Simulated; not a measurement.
# ZnF2 (P4_2/mnm): Cl_F, q = −1, part 3 of 3

Aim: the structure, spin and electronic states of Cl_F in ZnF2 (P4_2/mnm) with charge −1. The model is a cell of 72 host atoms with 1 F taken out and 1 Cl put in.

Plane-wave PAW DFT, PBEsol; relaxation and single points of a defect supercell at fixed charge in a uniform background.

So far. Step 3 (Single point): Under PBEsol at the first k-point of a 2×2×2 shifted mesh, the highest filled state is spin up, spread over 70 of 72 atoms, and the lowest empty one, 0.04 eV above it, is spin down, spread over 70 of 72 atoms.

## Step 4: A twin run

Level of this step: plane-wave PAW DFT, PBEsol; relaxation of a defect supercell at fixed charge, one choice changed.

The first relaxation is repeated from another random start, with a change in its input.

Input file qm1_M1.try0/input.yaml:

```yaml
crystal:
  lattice:
    - [9.43438626, 0.0, 0.0]
    - [0.0, 9.43438626, 0.0]
    - [0.0, 0.0, 9.38579051]
  atoms:
    - { symbol: Zn, position: [0.25, 0.25, 0.16666667] }
    - { symbol: Zn, position: [0.0, 0.0, 0.0] }
[... 6 atom lines left out ...]
    - { symbol: F, position: [0.34808194, 0.34808194, 0.33333333] }
[... 5 atom lines left out ...]
    - { symbol: F, position: [0.34808194, 0.34808194, 0.66666667] }
[... 9 atom lines left out ...]
    - { symbol: Zn, position: [0.25, 0.75, 0.5] }
[... 2 atom lines left out ...]
    - { symbol: Cl, position: [0.40191806, 0.59808194, 0.5] }
    - { symbol: F, position: [0.15191806, 0.65191806, 0.33333333] }
[... 3 atom lines left out ...]
    - { symbol: F, position: [0.34808194, 0.84808194, 0.66666667] }
[... 1 atom line left out ...]
    - { symbol: F, position: [0.15191806, 0.65191806, 0.66666667] }
[... 12 atom lines left out ...]
    - { symbol: F, position: [0.59808194, 0.40191806, 0.5] }
[... 13 atom lines left out ...]
    - { symbol: Zn, position: [0.5, 0.5, 0.33333333] }
[... 2 atom lines left out ...]
    - { symbol: F, position: [0.65191806, 0.65191806, 0.33333333] }
[... 2 atom lines left out ...]
    - { symbol: Zn, position: [0.5, 0.5, 0.66666667] }
[... 2 atom lines left out ...]
    - { symbol: F, position: [0.65191806, 0.65191806, 0.66666667] }
    - { symbol: F, position: [0.59808194, 0.90191806, 0.83333333] }
  host:
    repeats: [2, 2, 3]
    atoms:
      - { symbol: Zn, position: [0.5, 0.5, 0.5] }
      - { symbol: Zn, position: [0.0, 0.0, 0.0] }
      - { symbol: F, position: [0.69616388, 0.69616388, 0.0] }
      - { symbol: F, position: [0.80383612, 0.19616388, 0.5] }
      - { symbol: F, position: [0.30383612, 0.30383612, 0.0] }
      - { symbol: F, position: [0.19616388, 0.80383612, 0.5] }
total_charge: -1
basis:
  ecutwfc: 420
  xc_grid: 2
hamiltonian:
  xc: pbesol
kpoints:
  mp_grid: { grid: [1, 1, 1], shift: [0.25, 0.25, 0.25] }
magnetization:
  spin_polarized: true
  initial_magnetization: 1
  spin_locking: { lock_magnetization: hard }
scf:
  occupations: { method: cold, width: 0.05 }
  max_iter: 100
output:
  forces: true
  charged_corrections:
    epsilon: [2.57, 2.57, 2.68]
    static_epsilon: [8.79, 8.79, 6.75]
    defect_position: [0.401918, 0.598082, 0.5]
relax:
  f_tol: 0.02
  max_steps: 40
  random_displacement: { amplitude: 0.05, seed: 8648 }
```

Started as:

```sh
$ dft run input.yaml --threads 4 --pin off --max-ram 7536MiB --backend cpu --events-out ev --progress --plain --runs-dir out
```

Numbers of over 12 decimals in the logs are rounded to 6 here.

Output:

```text
[...]
Crystal: 72 atoms, lattice volume = 835.407 Å³
Basis set: ecut = 420 eV, 16327 PW (Γ), exchange–correlation on 128×128×128 points (8 copies of the dense FFT grid, shifted against one another)
Bands: 385, of which v1, the nominal top of the filled ones, is band 313 counted from 1 (312 counted from 0)
Symmetry: 1 space group operations
k-points: 1
[...]
Starting moments: Σ|m| = 1 μB on 72 of 72 sites
[...]
SCF iter   1: F=—  HF=-117521.723416 eV  |F-HF|=—  |Δ(HF+E_count)|=         —  Δρ=9.54e-2 (↑9.39e-2 ↓9.54e-2)  dr2=1.95e2  dr2_m=1.42e-2  M=1.000 μB ∫|m|=1.016 μB  β_m=0.30  ethr=3.10e-3  ⟨swp⟩=6.0  Hψ=3212  notcnv=0  defer=24
[...]
SCF iter  10: F=-117444.776042 eV  HF=-117444.776050 eV  |F-HF|=8.08e-6  |Δ(HF+E_count)|=   3.38e-5  S|Δr|=    0.00e0  Δρ=2.10e-5 (↑2.10e-5 ↓2.07e-5)  dr2=8.97e-6  dr2_m=2.27e-9  M=1.000 μB ∫|m|=1.071 μB  ethr=1.60e-9  ⟨swp⟩=3.0  Hψ=2028  notcnv=0
SCF 1 converged in 10 iterations: F = -117444.776042 eV  dr2 = 8.97e-6
[...]
relax step   1: F+E_penalty+E_count = -117444.77604237 eV  Δ(F+E_penalty+E_count) = +0.000e0 eV  max|allowed force component| = 3.777e0 eV/Å  Δτ_max = 0.0000 Å  (10 SCF iters, dr2 threshold 1.00e-5 eV, accepted)
[...]
relax step   2: F+E_penalty+E_count = -117446.17013659 eV  Δ(F+E_penalty+E_count) = -1.394e0 eV  max|allowed force component| = 1.245e0 eV/Å  Δτ_max = 0.1296 Å  (6 SCF iters, dr2 threshold 1.00e-4 eV, accepted)
[...]
[... 2 atoms left out ...]
  atom  28  Cl     0.00306344    -0.00270441    -0.00014891
  atom  29  F      0.00165508    -0.00071458    -0.00255390
  [... 5 atoms left out ...]
  atom  35  F      0.00262433    -0.00045007     0.00058767
  [... 12 atoms left out ...]
  atom  48  F     -0.01262682     0.01096621     0.00100203
  [... 13 atoms left out ...]
  atom  62  Zn     0.00781373    -0.00294398     0.00175170
  [... 5 atoms left out ...]
  atom  68  Zn     0.00723373    -0.00400104    -0.00151737
[...]
atom  71  F     -0.00409063    -0.00038171    -0.00032723
  [... 1 atom left out ...]
  max |Σ_I F_I| component: 3.16e-6 eV/Å
[...]
--- Band table (eV) ---
[...]
--- Relaxed structure (4 steps of the walk, 4 accepted, 0 SCFs on fresh bases) ---
  F+E_penalty+E_count = -117446.77725059 eV   max|allowed force component| = 1.263e-2 eV/Å
  atoms:
    - { symbol: Zn, position: [0.250744, 0.247638, 0.166149] }
    - { symbol: Zn, position: [0.002228, -0.002577, 0.000264] }
[...]
- { symbol: F, position: [0.356290, 0.337877, 0.330470] }
[...]
- { symbol: F, position: [0.356282, 0.337918, 0.670306] }
[...]
- { symbol: Zn, position: [0.229858, 0.769974, 0.500165] }
[...]
- { symbol: Cl, position: [0.396637, 0.603080, 0.500268] }
    - { symbol: F, position: [0.138721, 0.662521, 0.330339] }
[...]
- { symbol: F, position: [0.138580, 0.662628, 0.669692] }
    [... 12 atoms left out ...]
    - { symbol: F, position: [0.605557, 0.394046, 0.500167] }
    [... 13 atoms left out ...]
    - { symbol: Zn, position: [0.512942, 0.486678, 0.324257] }
    [... 5 atoms left out ...]
    - { symbol: Zn, position: [0.513006, 0.486584, 0.676213] }
    [... 2 atoms left out ...]
    - { symbol: F, position: [0.661850, 0.643218, 0.669962] }
    [... 1 atom left out ...]
[key lines of the parts left out:]
SCF converged after 8 iterations
Magnetization: 1.0000 μB (313.0000 up, 312.0000 down)
Free energy (F): -117446.777251 eV
Fermi energy:    7.885015 (↑ 8.560370, ↓ 5.944598) eV
```

Run time: 2.9 min. Hardware: 4 threads of Arm Neoverse V1, shared host; peak memory 3.4 GiB.

What was changed: wide smearing. The energy stays within 0.1 meV, so this change doesn't matter here.

From the caveats of place-levels on the PBEsol run of this state at a 2×2×2 shifted mesh, each cut to its opening words:

- charge −1 (1 μB): it parts from the run at its places by a charge that spreads by about 4.5 Å along one vector (1.6 Å or more is wide), by its potential at epsilon [2.57, 2.57, [...]
- charge −1 (1 μB): a band-filling correction moves a carrier to the host's band edge, which changes its energy by -0.864 eV
- charge −1 (1 μB): its displacements don't fall off away from the defect: farther atoms stand 0.044 Å off the host's places

## Step 5: What came out

| Property | Result |
| --- | --- |
| charge | −1 |
| total moment | 1.00 μB, locked in the input |
| energy gained in the first finished relaxation of this state as set up | 1.86 eV, from the randomly displaced start |
| largest displacement from the ideal sites | 0.27 Å |
| neighbours of Cl28 | Zn 2.23, Zn 2.27, Zn 2.27, F 2.79, F 2.96, F 2.96, F 2.97, F 2.97, F 2.98, F 2.98, F 3.00, F 3.00 Å |
| move of Cl28 off its site | 0.07 Å |
| highest filled state at the first k-point | spin up, spread over 70 of 72 atoms |
| lowest empty state at the first k-point | 0.04 eV above it, spin down, spread over 70 of 72 atoms |

At charge −1 the cell relaxes by 1.86 eV from its start (a figure that depends in part on that start) in its first finished relaxation; after the last one (PBEsol) atoms stand up to 0.27 Å from the ideal sites; at the first k-point the highest filled state is spread over 70 of 72 atoms and the lowest empty one lies 0.04 eV above it. place-levels (PBEsol) holds charge −1 at 1 μB, and puts (0/−1) at 3.48 eV (with band filling) above the valence top, with a gap of 3.45 eV. The energy fell by 1.860 eV from the randomly displaced start; against the sites as typed, Zn25 ends farthest off, by 0.27 Å, once the mean shift is taken out. Against a neutral run at the same places, place-levels reads the difference in charge as wide (4.53 Å where it is widest against the cell, wide from 1.63 Å); the carrier so read can be that of either run. Under PBEsol at a 2×2×2 shifted mesh, the place-levels run that reads this state adds a band-filling term of -0.86 eV, which it does where it finds carriers beyond a band edge of the host. Under PBEsol the spin or a carrier reads as spread out; as far as it is, those hyperfine couplings shrink as the cell grows and aren't those of a centre alone. What this leaves open: PBEsol makes the gap too small and tends to spread out bound carriers.

[Logs are printed without paths, hosts, clocks, repeated set-up lines and the standing remarks that a program may print on its own settings, such as how far it seeks lower states.]

[Hosts, paths, dates, database ids (printed as entryN), source tags and the programs' standing remarks are cut or masked in the printed files.]

[A defect's name tells the site on which it was built; relaxed atoms can leave that site.]

[For some hosts the program warned that the k-mesh of the response run may be too coarse for force constants and the static dielectric constant; such warnings are not shown here.]
